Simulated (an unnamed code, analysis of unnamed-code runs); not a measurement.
# Migration in LaScO3 (Pnma): V_O hop (2.9 Å), charge 0, part 4 of 5

How high is the barrier when O changes place in LaScO3 (Pnma)? The case: V_O hop (2.9 Å), charge 0, in a cell of 40 host atoms with 1 O taken out.

unnamed code; plane-wave PAW DFT, PBE; nudged elastic band between two relaxed defect structures.

So far, barrier forward (eV): step 4 (nudged elastic band, charge 0) 1.49.

## Step 5: Single point at the top of the path, PBE

A single point at the top of the band gives the levels near the gap and the populations there.

This step: plane-wave PAW DFT, PBE; single point of a defect supercell on a structure of the PBE path.

The input, q0.top.probe/input.yaml:

```yaml
crystal:
  lattice:
    - [0.0, 8.14383348, 5.69789441]
    - [5.83496955, 0.0, 5.69789441]
    - [5.83496955, 8.14383348, 0.0]
  atoms:
    - { symbol: La, position: [0.14322766, 0.86478038, 0.09254851] }
    - { symbol: La, position: [0.67439277, 0.35617407, 0.58343477] }
[... 2 atom lines left out ...]
    - { symbol: La, position: [0.13479467, 0.38243191, 0.11729523] }
[... 5 atom lines left out ...]
    - { symbol: Sc, position: [0.24279086, 0.24691043, 0.76132049] }
[... 2 atom lines left out ...]
    - { symbol: Sc, position: [0.49810849, 0.00531263, -0.00417127] }
    - { symbol: Sc, position: [-0.0009533, -0.00524714, 0.51390379] }
[... 4 atom lines left out ...]
    - { symbol: O, position: [0.59892001, 0.80591847, 0.15205783] }
[... 5 atom lines left out ...]
    - { symbol: O, position: [-0.00255792, 0.16411958, 0.01018155] }
[... 2 atom lines left out ...]
    - { symbol: O, position: [0.78076456, 0.0294769, 0.76450896] }
[... 1 atom line left out ...]
    - { symbol: O, position: [0.53526153, 0.77563955, 0.91956022] }
    - { symbol: O, position: [0.32624063, 0.97341325, 0.72631978] }
[... 3 atom lines left out ...]
    - { symbol: O, position: [0.25315748, 1.09633852, 0.05727987] }
[... 1 atom line left out ...]
    - { symbol: O, position: [0.47884861, 0.22682842, 0.07007777] }
    - { symbol: O, position: [0.99042642, 0.72227978, 0.56869188] }
basis:
  ecutwfc: 420
  xc_grid: 2
hamiltonian:
  xc: pbe
kpoints:
  mp_grid: { grid: [1, 1, 1], shift: [0.25, 0.25, 0.25] }
scf:
  occupations: { method: fixed }
  max_iter: 80
output:
  forces: true
  eigenvalues: true
  eigenstates: { localisation: true }
  populations: true
  write_density: true
  write_potential: true
  volumetric_format: npy
  elf: true
checkpoint:
  write: "../q0.top.probe.run"
  compress: false
  write_wavefunctions: false
  write_every: 100000
```

Run with:

```console
dft run input.yaml --threads 4 --pin off --max-ram 7536MiB --backend cpu --events-out ev --progress --plain --runs-dir out
```

Numbers of over 12 decimals in the logs are rounded to 6 here.

Output:

```text
[...]
La: projections on atomic orbitals take those of the free atom [Kr 4d10] 4f0 5s2 5p6 5d1 6s2, of charge +0.00 (hamiltonian.pseudopotentials.projection_atoms); the dataset's partial waves leave at most 1.9e-5 of an orbital's norm unspanned inside its sphere
[...]
Crystal: 39 atoms, lattice volume = 541.517 Å³
Basis set: ecut = 420 eV, 10651 PW (Γ), exchange–correlation on 144×120×144 points (8 copies of the dense FFT grid, shifted against one another)
Bands: 196, of which v1, the nominal top of the filled ones, is band 157 counted from 1 (156 counted from 0)
Symmetry: 1 space group operations
[...]
k-points: 1
[...]
SCF iter   1: F=—  HF=-80213.937466 eV  |F-HF|=—  |Δ(HF+E_count)|=         —  Δρ=7.68e-3  dr2=1.15e0  ethr=1.77e-3  ⟨swp⟩=5.0  Hψ=696  notcnv=0  defer=36
[...]
atom  26  O      0.01186578     0.00905169     0.00836340
  [... 2 atoms left out ...]
  atom  29  O     -0.00238906     0.00613418     0.00306897
  [... 1 atom left out ...]
  atom  31  O     -0.00388169     0.00149906    -0.00598639
  [... 4 atoms left out ...]
  atom  36  O     -0.00420189     0.00537055    -0.00769376
  [... 1 atom left out ...]
  atom  38  O     -0.00224535     0.00011527    -0.00390464
  [... 1 atom left out ...]
  max |Σ_I F_I| component: 2.59e-5 eV/Å
--- Band table (eV) ---
[...]
--- Löwdin populations: 39 sites ---
  site symbol       q [e]
     0     La     10.1331
     1     La     10.2076
  [... 2 atoms left out ...]
     4     La     10.1684
  [... 5 atoms left out ...]
    10     Sc      9.8836
  [... 2 atoms left out ...]
    13     Sc     10.0430
  [... 5 atoms left out ...]
    19      O      6.6432
  [... 5 atoms left out ...]
    25      O      6.6294
  [... 2 atoms left out ...]
    28      O      6.6435
  [... 1 atom left out ...]
    30      O      6.6656
  [... 4 atoms left out ...]
    35      O      6.5486
  [... 1 atom left out ...]
    37      O      6.6805
  [... 1 atom left out ...]
  spilling = 0.002884 (of n_electrons = 314.000000)
[key lines of the parts left out:]
SCF converged after 11 iterations
Free energy (F): -80213.686878 eV
Fermi energy:    12.882905 eV
```

Wall time 12 s (4 threads of Arm Neoverse V1, shared host); peak memory 1 GiB; 45 s of CPU time.

This step gave:

- free energy: -80213.6869 eV

From eigenstates.tsv, first k-point; energies on the run's zero. The participation number counts the atoms that a state is spread over, of 39; bands count from 0.

| spin | band | energy (eV) | occupation | participation | largest share on | share |
| --- | --- | --- | --- | --- | --- | --- |
| both | 151 | 9.320 | 2.00 | 21.5 | O20 | 0.08 |
| both | 152 | 9.336 | 2.00 | 16.6 | O26 | 0.17 |
| both | 153 | 9.384 | 2.00 | 21.1 | O21 | 0.08 |
| both | 154 | 9.475 | 2.00 | 18.1 | O26 | 0.11 |
| both | 155 | 9.505 | 2.00 | 15.5 | O26 | 0.16 |
| both | 156 | 12.883 | 2.00 | 11.8 | Sc14 | 0.18 |
| both | 157 | 13.456 | 0.00 | 17.6 | Sc11 | 0.12 |
| both | 158 | 13.717 | 0.00 | 19.4 | Sc9 | 0.11 |
| both | 159 | 13.824 | 0.00 | 19.2 | Sc11 | 0.14 |
| both | 160 | 13.910 | 0.00 | 21.4 | Sc9 | 0.09 |
| both | 161 | 13.973 | 0.00 | 20.7 | Sc12 | 0.09 |

Under PBE at one point at (¼, ¼, ¼), the highest filled state is spread over 12 of 39 atoms, and the lowest empty one, 0.57 eV above it, is spread over 18 of 39 atoms.

Löwdin populations of the atoms near the centre, and their excess over far atoms of the same element, which can also hold differences between inequivalent host sites (the log counts sites from 0):

| atom | distance from the centre (Å) | electrons | excess |
| --- | --- | --- | --- |
| O36 | 0.47 | 6.549 | -0.114 |
| Sc14 | 1.49 | 10.043 | 0.199 |
| La5 | 2.45 | 10.168 | 0.090 |
| O38 | 2.60 | 6.681 | 0.018 |
| La1 | 2.60 | 10.133 | 0.055 |
| O31 | 2.67 | 6.666 | 0.003 |
| Sc11 | 2.92 | 9.884 | 0.039 |
| O26 | 3.11 | 6.629 | -0.033 |

Electrostatic potential energy in the ab plane at fractional z = 0.032, through the centre, with atoms of La and Sc and O within 0.45 Å of it. With pseudopotentials it is smooth inside the atoms' cores, unlike the true potential.

Ten even steps from '0' (-34 eV) to '9' (14 eV), each cell a mean:
```
9863126899862003799999999999
9851001589986324799999999999
9862000379998777899999999779
9984100268999999999999998435
8997532478999999999999999634
9999876789999999999888899977
9999999999999999999876789999
9999999999988899999865578999
9999999889865578999875568999
9988889889851026899987668999
9876567899850003798788888999
9874124799873002684248999999
9873001589986424684015999999
9985100379999877898325999999
9987522478999889999878999999
9999866789996237999999999999
8999988899997103899888899965
2799997789998523898766789830
0599983148988877998754578840
2599983005865679999864468984
8898896215741137999876668999
9876678878840004799988788999
```
Columns run along a (9.9 Å; values clipped at the 3rd and 97th percentile), rows up along b (8.2 Å). Atoms in or near the plane, at fractional coordinates: La at (0.14, 0.86), Sc at (0.50, 0.01), Sc at (0.50, 0.51), O at (0.68, 0.41), O at (0.00, 0.16), O at (0.97, 0.82), O at (0.25, 0.10), O at (0.48, 0.23).

ELF in the ab plane at fractional z = 0.032, through the centre, with atoms of La and Sc and O within 0.45 Å of it. It is the smooth field of the valence electrons, not physical close to the nuclei.

Ten even steps from '0' (0.03) to '9' (0.85), each cell a mean:
```
0169996234127777201000001110
0279889610003775124310025663
3279769940011121147641048997
7238978971156410157752038999
8414789850268862025531027999
8510244420158874101222103799
7410122210025775100245420367
2100267752000132100268851012
0000158984025410000158973000
0012226885158872135324663000
0148753465148566258862221000
0169986322027777369897300000
0059999720002676259789710000
0038999950023221038989830000
0004899961168863114788610122
5200245420179999510133201577
8610123210159879830122103899
8840378863026989840366413897
7961389897202589831589842696
9961178679324424420389962379
8731038889458862000158862037
2224533798357475100013431001
```
Columns run along a (9.9 Å), rows up along b (8.2 Å). Atoms in or near the plane, at fractional coordinates: La at (0.14, 0.86), Sc at (0.50, 0.01), Sc at (0.50, 0.51), O at (0.68, 0.41), O at (0.00, 0.16), O at (0.97, 0.82), O at (0.25, 0.10), O at (0.48, 0.23).

Valence density in the ab plane at fractional z = 0.032, through the centre, with atoms of La and Sc and O within 0.45 Å of it. It is the smooth field of the valence electrons, not physical close to the nuclei.

Ten even steps from '0' (0.1 e/Å³) to '9' (6.5 e/Å³), each cell a mean:
```
0001111000004873000000000000
0012221000000232000000000000
0001222100000000000000000110
0001222100000000000000001342
1000111100000000000000000243
0000000000000000000000000011
0000000000000000000000000000
0000000000000000000001100000
0000001110001100000001100000
0000000110014630000000000000
0000100000016983001110000000
0001111000003784113531000000
0001222100000232003772000000
0001222100000000001453000000
0000111100001110000011000000
0000000000002441000000000000
1000000000002684100000000122
5100001100000353100000000148
8300014631000011000001100038
5200014872001100000001100013
1100002563125520000000000000
0000000111027972000000000000
```
Columns run along a (9.9 Å), rows up along b (8.2 Å). Atoms in or near the plane, at fractional coordinates: La at (0.14, 0.86), Sc at (0.50, 0.01), Sc at (0.50, 0.51), O at (0.68, 0.41), O at (0.00, 0.16), O at (0.97, 0.82), O at (0.25, 0.10), O at (0.48, 0.23).

The distance between the highest filled and the lowest empty level goes from 1.05 eV at the start to 0.57 eV at the top.

## Step 6: Saddle search from image 1

A minimum-mode search from an image of the band needs no end points, and checks the top by another method.

This step: plane-wave PAW DFT, PBE; minimum-mode saddle search in a defect supercell, started from an image of the band.

The input, q0.saddle/input.yaml:

```yaml
crystal:
  lattice:
    - [0.0, 8.14383348, 5.69789441]
    - [5.83496955, 0.0, 5.69789441]
    - [5.83496955, 8.14383348, 0.0]
  atoms:
    - { symbol: La, position: [0.14708712, 0.86542809, 0.09129556] }
    - { symbol: La, position: [0.6688387, 0.35606165, 0.58870943] }
    - { symbol: La, position: [0.35685113, 0.15771144, 0.39167252] }
    - { symbol: La, position: [0.85580462, 0.6505077, 0.89830098] }
    - { symbol: La, position: [0.1384058, 0.3670165, 0.11264776] }
    - { symbol: La, position: [0.63977943, 0.85378585, 0.60970656] }
    - { symbol: La, position: [0.35856336, 0.62648822, 0.40214848] }
    - { symbol: La, position: [0.84612753, 0.14648091, 0.90362331] }
    - { symbol: Sc, position: [0.25472916, 0.74964515, 0.74459138] }
    - { symbol: Sc, position: [0.7519146, 0.24584582, 0.25124873] }
    - { symbol: Sc, position: [0.24453559, 0.24954574, 0.75462282] }
    - { symbol: Sc, position: [0.74552928, 0.75229186, 0.25259178] }
    - { symbol: Sc, position: [0.00219688, 0.50416569, 0.50030336] }
    - { symbol: Sc, position: [0.49970892, 0.00430671, -0.00341475] }
    - { symbol: Sc, position: [0.00282554, -0.00132261, 0.50313719] }
    - { symbol: Sc, position: [0.50222861, 0.50417319, -0.00195139] }
    - { symbol: O, position: [0.31375034, 0.60335952, 0.93665413] }
    - { symbol: O, position: [0.82033304, 0.0882045, 0.43180946] }
    - { symbol: O, position: [0.09576305, 0.31154683, 0.65455869] }
    - { symbol: O, position: [0.59335428, 0.80838723, 0.15452042] }
    - { symbol: O, position: [0.90992101, 0.68413766, 0.33994951] }
    - { symbol: O, position: [0.20605019, 0.90037535, 0.54291582] }
    - { symbol: O, position: [0.68441194, 0.4097105, 0.06609727] }
    - { symbol: O, position: [0.17629105, 0.51515673, 0.78415026] }
    - { symbol: O, position: [0.66944936, 0.02001746, 0.28233926] }
    - { symbol: O, position: [0.00807304, 0.1663196, 0.01318085] }
    - { symbol: O, position: [0.52718395, 0.66280906, 0.52723173] }
    - { symbol: O, position: [0.28023816, 0.51872103, 0.27611514] }
    - { symbol: O, position: [0.78105223, 0.02982073, 0.76400412] }
    - { symbol: O, position: [0.03295993, 0.26948159, 0.42755964] }
    - { symbol: O, position: [0.53126011, 0.7752838, 0.92332987] }
    - { symbol: O, position: [0.32392864, 0.97301093, 0.72464265] }
    - { symbol: O, position: [0.82026217, 0.47319797, 0.22622966] }
    - { symbol: O, position: [0.47344685, 0.3175954, 0.47748] }
    - { symbol: O, position: [0.97224494, 0.82046835, 0.97092995] }
    - { symbol: O, position: [0.2243161, 1.04206265, 0.15718616] }
    - { symbol: O, position: [0.72903995, 0.47373491, 0.72373549] }
    - { symbol: O, position: [0.48163026, 0.22610249, 0.06892315] }
    - { symbol: O, position: [0.99162111, 0.72356706, 0.56674782] }
basis:
  ecutwfc: 420
  xc_grid: 2
hamiltonian:
  xc: pbe
kpoints:
  mp_grid: { grid: [1, 1, 1], shift: [0.25, 0.25, 0.25] }
scf:
  occupations: { method: fixed }
  max_iter: 80
output:
  forces: true
saddle:
  mode_guess:
    - [0.0062, -0.0736, -0.0501]
    - [-0.0334, 0.0418, 0.0541]
[... 2 atom lines left out ...]
    - [0.1623, 0.0127, 0.1348]
[... 5 atom lines left out ...]
    - [0.0312, 0.0459, -0.0161]
[... 2 atom lines left out ...]
    - [0.0054, -0.0551, 0.0307]
    - [0.0397, 0.048, -0.0224]
[... 4 atom lines left out ...]
    - [-0.0212, 0.0077, 0.0188]
[... 5 atom lines left out ...]
    - [-0.1162, -0.2677, -0.1708]
[... 2 atom lines left out ...]
    - [-0.0243, 0.012, 0.0327]
[... 1 atom line left out ...]
    - [-0.0223, 0.0259, 0.0581]
    - [-0.0059, 0.0128, 0.0192]
[... 3 atom lines left out ...]
    - [-0.1908, -0.6633, 0.4991]
[... 1 atom line left out ...]
    - [0.0134, 0.0027, 0.0159]
    - [-0.0205, 0.0142, 0.0307]
  f_tol: 0.05
  max_steps: 30
  order_check: false
  dr2_threshold: 1.0e-08
```

Output:

```text
[...]
Warning: saddle: disabling space-group detection — the unstable mode generally breaks the start geometry's symmetry, and a symmetrised force would hide it, so no spatial operation reduces the k-mesh or symmetrises the density; [...]
[...]
saddle search: every force call converges dr2 to 1.0e-8 eV
Crystal: 39 atoms, lattice volume = 541.517 Å³
Basis set: ecut = 420 eV, 10651 PW (Γ), exchange–correlation on 144×120×144 points (8 copies of the dense FFT grid, shifted against one another)
Bands: 196, of which v1, the nominal top of the filled ones, is band 157 counted from 1 (156 counted from 0)
Symmetry: 1 space group operations
k-points: 1
[...]
SCF iter   1: F=—  HF=-80214.716290 eV  |F-HF|=—  |Δ(HF+E_count)|=         —  Δρ=5.09e-3  dr2=4.16e-1  ethr=1.77e-3  ⟨swp⟩=4.0  Hψ=681  notcnv=0  defer=36
[...]
- { symbol: O, position: [0.826454, 0.083527, 0.429336] }
    - { symbol: O, position: [0.098106, 0.311245, 0.655412] }
    - { symbol: O, position: [0.597505, 0.804481, 0.154747] }
    - { symbol: O, position: [0.909224, 0.679190, 0.342601] }
    - { symbol: O, position: [0.205162, 0.899254, 0.546755] }
    - { symbol: O, position: [0.680050, 0.410273, 0.071076] }
    - { symbol: O, position: [0.176785, 0.510896, 0.790417] }
[...]
- { symbol: O, position: [0.252576, 1.094829, 0.059178] }
    - { symbol: O, position: [0.729070, 0.469613, 0.725727] }
    - { symbol: O, position: [0.477566, 0.225464, 0.072657] }
    - { symbol: O, position: [0.989385, 0.721182, 0.570962] }
  unstable mode:
  mode_guess:
    - [0.04222533, 0.06786589, 0.03579380]
    - [-0.01687156, 0.02784765, 0.02517330]
    - [-0.00426638, 0.00564132, -0.01398854]
    - [0.00873245, 0.00377709, 0.00214051]
    - [0.06018230, 0.03715236, 0.01259250]
[...]
- [-0.34571595, -0.59739998, 0.63180259]
    - [-0.00891444, -0.00903075, -0.02284096]
    - [0.00893894, -0.03162456, -0.02059811]
    - [0.03236615, 0.02458672, -0.06809560]
[key lines of the parts left out:]
SCF converged after 8 iterations
Free energy (F): -80213.687281 eV
Fermi energy:    12.885821 eV
```

Run time: 6.6 min. Hardware: 4 threads; peak memory 1 GiB; 25 min of CPU time.

Numbers from this step:

```
free energy     : -80213.6873 eV
barrier forward : 1.490 eV
barrier of band : 1.491 eV
```

This gives 1.490 eV against the band's 1.491 eV: both methods end at the same energy.

(Part 4 of 5 ends here.)

[Logs are printed without paths, hosts, clocks, repeated set-up lines and the standing remarks that a program may print on its own settings, such as how far it seeks lower states.]

[Hosts, paths, dates, database ids (printed as entryN), source tags and the programs' standing remarks are cut or masked in the printed files.]
